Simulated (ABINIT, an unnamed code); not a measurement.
# KI (Fm-3m): Bethe-Salpeter spectra with ABINIT, part 3 of 3

Wanted: excitons and ε₂ of KI (Fm-3m), with cost.

ABINIT 10.8.3.22 (patched build) and the unnamed code; PBE and many-body steps on it, plane waves. Known limits of the many-body steps: not at the basis limit; no spin-orbit coupling; coarse k mesh; bindings not settled in the k mesh.

So far. Step 9 (Dielectric constant by perturbation theory): The field response gives a mean ε∞ of 2.87, which the model screening below takes as its input. Step 11 (Empty states on the mesh, 4×4×4 mesh, 22 bands): On this mesh the gap is 4.094 eV.

### Step 13. Empty states on the mesh, 4×4×4 mesh, 22 bands

This step: DFT, PBE, plane waves, norm-conserving pseudopotentials.

run.abi

```
acell 3*1.0 Angstrom
rprim 
  0.000000000000 3.532775000000 3.532775000000
  3.532775000000 0.000000000000 3.532775000000
  3.532775000000 3.532775000000 -0.000000000000
ntypat 2
znucl 19 53
natom 2
typat 1 2
xred 
  0.000000000000 0.000000000000 0.000000000000
  0.500000000000 0.500000000000 0.500000000000
pp_dirpath "pseudos"
pseudos "K.upf, I.upf"
ecut 33
ngkpt 4 4 4
nshiftk 1
shiftk 0.11 0.21 0.31
kptopt 3
chksymbreak 0
iscf -2
irdden 1
istwfk *1
nband 22
nbdbuf 4
tolwfr 1e-09
nstep 60
prtvol 0
indata_prefix "in"
outdata_prefix "out"
tmpdata_prefix "tmp"
```

Run with:

```console
abinit run.abi > log
```

Numbers of over 12 decimals in the logs are rounded to 6 here.

Output:

```text
.Version 10.8.3.22 of ABINIT. v10.8.2 released Aug 2026.

 Symmetries : space group Fm -3 m (#225); Bravais cF (face-center cubic)
[... echo of the input left out ...]
== DATASET  1 ==================================================================
-   mpi_nproc: 1, omp_nthreads: -1 (-1 if OMP is not activated)

--- !DatasetInfo
iteration_state: {dtset: 1, }
dimensions: {natom: 2, nkpt: 64, mband: 22, nsppol: 1, nspinor: 1, nspden: 1, mpw: 5406, }
cutoff_energies: {ecut:  33.0, pawecutdg:  -1.0, }
[...]
-1.04299   -0.43641   -0.43618   -0.43617   -0.38120    0.00142    0.00377    0.00380
   0.15427    0.24105    0.24542    0.24639    0.27099    0.27241    0.37164    0.45525
   0.45971    0.46589    0.48109    0.49475    0.49825    0.56256
 prteigrs : prtvol=0 or 1, do not print more k-points.

== END DATASET(S) ==============================================================
================================================================================

 -outvars: echo values of variables after computation  --------
            nband          22
             nkpt          64
          spgroup         225
 [... the other variables as echoed above ...]

 Calculation completed.
```

This step gave:

```
gap                                                           : 4.094 eV
k of the valence top                                          : 0.0275, 0.0525, 0.0775
k of the conduction bottom                                    : 0.0275, 0.0525, 0.0775
least direct gap                                              : 4.094 eV
k points computed                                             : 64
lowest point of the top converged band, above the valence top : 11.35 eV
```

On this mesh the gap is 4.094 eV.

### Step 14. Denser, shifted k mesh (4×4×4)

This step: Bethe-Salpeter equation on PBE with a scissors shift, plane waves, norm-conserving pseudopotentials.

run.abi: that of step 13 with these lines changed.

```diff
@@ -20,10 +20,23 @@
 chksymbreak 0
-iscf -2
+istwfk *1
+occopt 1
+irdwfk 1
+optdriver 99
+bs_calctype 1
+mbpt_sciss 1.626 eV
+bs_loband 6
+nband 14
+bs_exchange_term 1
+bs_coulomb_term 21
+bs_coupling 0
+bs_algorithm 2
+bs_freq_mesh 0 12 0.1 eV
+zcut 0.15 eV
+ecuteps 3
+ecutwfn 16.5
+inclvkb 2
+mdf_epsinf 2.87
 irdden 1
-istwfk *1
-nband 22
-nbdbuf 4
-tolwfr 1e-09
-nstep 60
-prtvol 0
+bs_haydock_niter 300
+bs_haydock_tol -0.02 0
 indata_prefix "in"
```

Run with:

```console
abinit run.abi > log
```

Output:

```text
.Version 10.8.3.22 of ABINIT. v10.8.2 released Aug 2026.

 Symmetries : space group Fm -3 m (#225); Bravais cF (face-center cubic)
[... echo of the input left out ...]
== DATASET  1 ==================================================================
-   mpi_nproc: 1, omp_nthreads: -1 (-1 if OMP is not activated)

--- !DatasetInfo
iteration_state: {dtset: 1, }
dimensions: {natom: 2, nkpt: 64, mband: 14, nsppol: 1, nspinor: 1, nspden: 1, mpw: 1919, }
cutoff_energies: {ecut:  16.5, pawecutdg:  -1.0, }
[...]
0.1000   2.7980   0.0013   2.4464   0.0006   2.7092   0.0011
   0.2000   2.7993   0.0025   2.4471   0.0013   2.7103   0.0023
[...]
0.8000   2.8251   0.0105   2.4599   0.0052   2.7333   0.0093
   0.9000   2.8326   0.0120   2.4636   0.0059   2.7399   0.0106

== END DATASET(S) ==============================================================
================================================================================

 -outvars: echo values of variables after computation  --------
           etotal      0.0000000000E+00
            nband          14
             nkpt          64
          spgroup         225
 [... the other variables as echoed above ...]

 Calculation completed.
```

Numbers from this step:

| Item | Value |
| --- | --- |
| direct gap of the transition levels | 5.720 eV |
| transitions in the window | 1152 |
| Coulomb term of one mesh cell | 0.7993 eV |

### Step 15. Two recursion steps

run.abi: that of step 14 with these lines changed.

```diff
@@ -15,6 +15,6 @@
 ecut 33
-ngkpt 4 4 4
+ngkpt 2 2 2
 nshiftk 1
-shiftk 0.11 0.21 0.31
-kptopt 3
+shiftk 0 0 0
+kptopt 1
 chksymbreak 0
@@ -27,16 +27,14 @@
 bs_loband 6
-nband 14
+nband 10
 bs_exchange_term 1
-bs_coulomb_term 21
+bs_coulomb_term 11
 bs_coupling 0
 bs_algorithm 2
-bs_freq_mesh 0 12 0.1 eV
+bs_freq_mesh 0 9 0.05 eV
 zcut 0.15 eV
-ecuteps 3
+ecuteps 3.6
 ecutwfn 16.5
 inclvkb 2
-mdf_epsinf 2.87
-irdden 1
-bs_haydock_niter 300
-bs_haydock_tol -0.02 0
+irdscr 1
+bs_haydock_niter 2
 indata_prefix "in"
```

Run with:

```console
abinit run.abi > log
```

Output:

```text
.Version 10.8.3.22 of ABINIT. v10.8.2 released Aug 2026.

 Symmetries : space group Fm -3 m (#225); Bravais cF (face-center cubic)
[... echo of the input left out ...]
== DATASET  1 ==================================================================
-   mpi_nproc: 1, omp_nthreads: -1 (-1 if OMP is not activated)

--- !DatasetInfo
iteration_state: {dtset: 1, }
dimensions: {natom: 2, nkpt: 3, mband: 10, nsppol: 1, nspinor: 1, nspden: 1, mpw: 1924, }
cutoff_energies: {ecut:  16.5, pawecutdg:  -1.0, }
electrons: {nelect:   1.60000000E+01, charge:   0.00000000E+00, occopt:   1.00000000E+00, tsmear:   1.00000000E-02, }

 Exciton: Calculation of dielectric properties by solving the Bethe-Salpeter equation
 in frequency domain and reciprocal space on a transitions basis set.
 Based on a program developed by L. Reining, V. Olevano, F. Sottile,
 S. Albrecht, and G. Onida. Incorporated in ABINIT by M. Giantomassi.

.Using double precision arithmetic ; gwpc =  8

[... cell and pseudopotentials left out ...]
--------------------------------------------------------------------------------

 ==== K-mesh for the wavefunctions ====
 Number of points in the irreducible wedge :     3
[... list of points left out ...]
 Together with 48 symmetry operations and time-reversal symmetry
 yields     8 points in the full Brillouin Zone.

 ==== Q-mesh for the screening function ====
 Number of points in the irreducible wedge :     3
[... list of points left out ...]
 Together with 48 symmetry operations and time-reversal symmetry
 yields     8 points in the full Brillouin Zone.

 vcoul_init : cutoff-mode = AUXILIARY_FUNCTION
 q-points for optical limit:   1
     1)      0.000010    0.000020    0.000030
 setmesh: FFT mesh size selected  =    25x   25x   25
[...]
q = (  1.226886  0.000000  0.000000) [r.l.u.]
 q = (  0.000000  1.226886  0.000000) [r.l.u.]
 q = (  0.000000  0.000000  1.226886) [r.l.u.]
 q = (  0.000000  1.062515  1.062515) [r.l.u.]
 q = (  1.062515  0.000000  1.062515) [r.l.u.]
 q = (  1.062515  1.062515  0.000000) [r.l.u.]
 Number of electrons calculated from density =   15.9979; Expected =   16.0000
 average of density, n =  0.026884
 r_s =    2.0708
 omega_plasma =   15.8161 [eV]

. Writing resonant excitonic Hamiltonian on file out_BSR; file size=   0.00 [Gb].
 Writing KS-RPA macroscopic dielectric function without local fields to file: out_RPA_NLF_MDF
 Writing GW-RPA macroscopic dielectric function without local fields to file: out_GW_NLF_MDF
 WARNING: Haydock algorithm did not converge within   2.00E-02 after 2 iterations.
 WARNING: Haydock algorithm did not converge within   2.00E-02 after 2 iterations.
 WARNING: Haydock algorithm did not converge within   2.00E-02 after 2 iterations.
 WARNING: Haydock algorithm did not converge within   2.00E-02 after 2 iterations.
 WARNING: Haydock algorithm did not converge within   2.00E-02 after 2 iterations.
 WARNING: Haydock algorithm did not converge within   2.00E-02 after 2 iterations.
 Writing EXC Macroscopic dielectric function to file: out_EXC_MDF

 Macroscopic dielectric function:
 omega [eV] <KS_RPA_nlf>  <GW_RPA_nlf>  <BSE>
   0.0000   2.7467   0.0000   2.3321   0.0000   3.0528   0.0000
   0.0500   2.7469   0.0010   2.3321   0.0004   3.0531   0.0020
   0.1000   2.7474   0.0020   2.3323   0.0009   3.0541   0.0040
[...]
0.4000   2.7576   0.0083   2.3367   0.0035   3.0742   0.0164
   0.4500   2.7605   0.0093   2.3379   0.0039   3.0800   0.0185

== END DATASET(S) ==============================================================
================================================================================

 -outvars: echo values of variables after computation  --------
           etotal      0.0000000000E+00
            nband          10
             nkpt           3
          spgroup         225
 [... the other variables as echoed above ...]

 Calculation completed.
```

The run ended normally, though the input holds a fault or crude settings.

The fault put into this input: two recursion steps.

### Step 16. The runs together

```
                                   run   mesh  transitions  broadening (eV)  direct gap (eV)  lowest state (eV)  binding (eV)  mesh cell's term (eV)  tallest peak (eV)  height
                              excitons  2×2×2          144             0.15            5.588              4.312         1.276                  1.436               4.30    11.3
            triplet (no exchange term)  2×2×2           96             0.15            5.588              4.217         1.371                  1.436                  -       -
                   beyond Tamm-Dancoff  2×2×2           96             0.15            5.588              4.310         1.278                  1.436               4.30    11.0
RPA with local fields (no direct term)  2×2×2          144             0.15            5.588                  -             -                      -                  -       -
                       model screening  2×2×2          144             0.15            5.588                  -             -                  1.599               9.20    11.0
        denser, shifted k mesh (4×4×4)  4×4×4         1152             0.15            5.720                  -             -                  0.799               5.70    5.49
        denser, shifted k mesh (4×4×4)  4×4×4         1152             0.15            5.720                  -             -                  0.799               5.70    5.49
```

### Step 17. Summary of results

```yaml
excitons: lowest state 4.312 eV (not settled in the k mesh)
triplet_no_exchange_term: lowest state 4.217 eV (not settled in the k mesh)
beyond_tamm_dancoff: lowest state 4.310 eV (not settled in the k mesh)
rpa_with_local_fields_no_direct_term: -
model_screening: tallest peak 9.2 eV
denser_shifted_k_mesh_4x4x4: tallest peak 5.7 eV
denser_shifted_k_mesh_4x4x4: tallest peak 5.7 eV
```

What this shows: On the 2×2×2 mesh the lowest exciton lies at 4.312 eV, 1.276 eV below the direct gap; one cell of the mesh carries a screened Coulomb term of 1.44 eV, so this binding is not shown settled. Triplet (no exchange term), against «excitons (2×2×2)»: the lowest state moves by −0.095 eV (keys changed: nband, bs_exchange_term and bs_freq_mesh). Triplets are dark. Beyond Tamm-Dancoff, against «excitons (2×2×2)»: the lowest state stays within 0.01 eV (keys changed: nband, bs_coupling and bs_freq_mesh). RPA with local fields (no direct term), against «excitons (2×2×2)»: the curve's highest value lies at the end of the range, so no peak is compared. Model screening, against «excitons (2×2×2)»: the tallest peak goes from 4.30 eV to 9.20 eV (keys changed: bs_coulomb_term, bs_algorithm, irdscr, mdf_epsinf, irdden, bs_haydock_niter and bs_haydock_tol). Denser, shifted k mesh (4×4×4), against «model screening (2×2×2)»: the tallest peak goes from 9.20 eV to 5.70 eV (keys changed: ngkpt, shiftk, kptopt and ecuteps). Denser, shifted k mesh (4×4×4), against «denser, shifted k mesh (4×4×4)»: the tallest peak stays. For «beyond Tamm-Dancoff» the program prints the energy to 0.01 eV alone, so further digits and smaller shifts mean nothing. A rigid shift treats all transitions alike. In the G0W0 table the openings from the upper filled bands to the empty bands at the same k run from +1.63 to +2.20 eV (median +2.20), where the shift is +1.63 eV, so peaks stand off by such differences. Lines within a few meV of each other can be one level split by numerical noise, or distinct levels. Screening is static and electronic alone, and only transitions inside the band window count. The 2×2×2 mesh is coarse for this cell, which bears on the long-range parts of exchange and screening. The many-body steps are scalar-relativistic: spin-orbit coupling is not in them.

[Paths, hosts, dates, memory and timing lines, banners, echoed tables and standing remarks are left out of the program output.]

[Logs are printed without paths, hosts, clocks, repeated set-up lines and the standing remarks that a program may print on its own settings, such as how far it seeks lower states.]

[Runs of the session that timed out or met a known fault of the program may be left out.]

[Hosts, paths, dates, database ids (printed as entryN), source tags and the programs' standing remarks are cut or masked in the printed files.]

[G0W0 gaps are taken among the corrected bands and points alone; a level outside them can change the order at an edge.]

[Where the unnamed code stands beside ABINIT at settings called matched, ABINIT's density can come from a denser mesh and the files from another edition; pairs whose starting gaps differed by over 0.03 eV were left out, so agreement reads better than it is.]
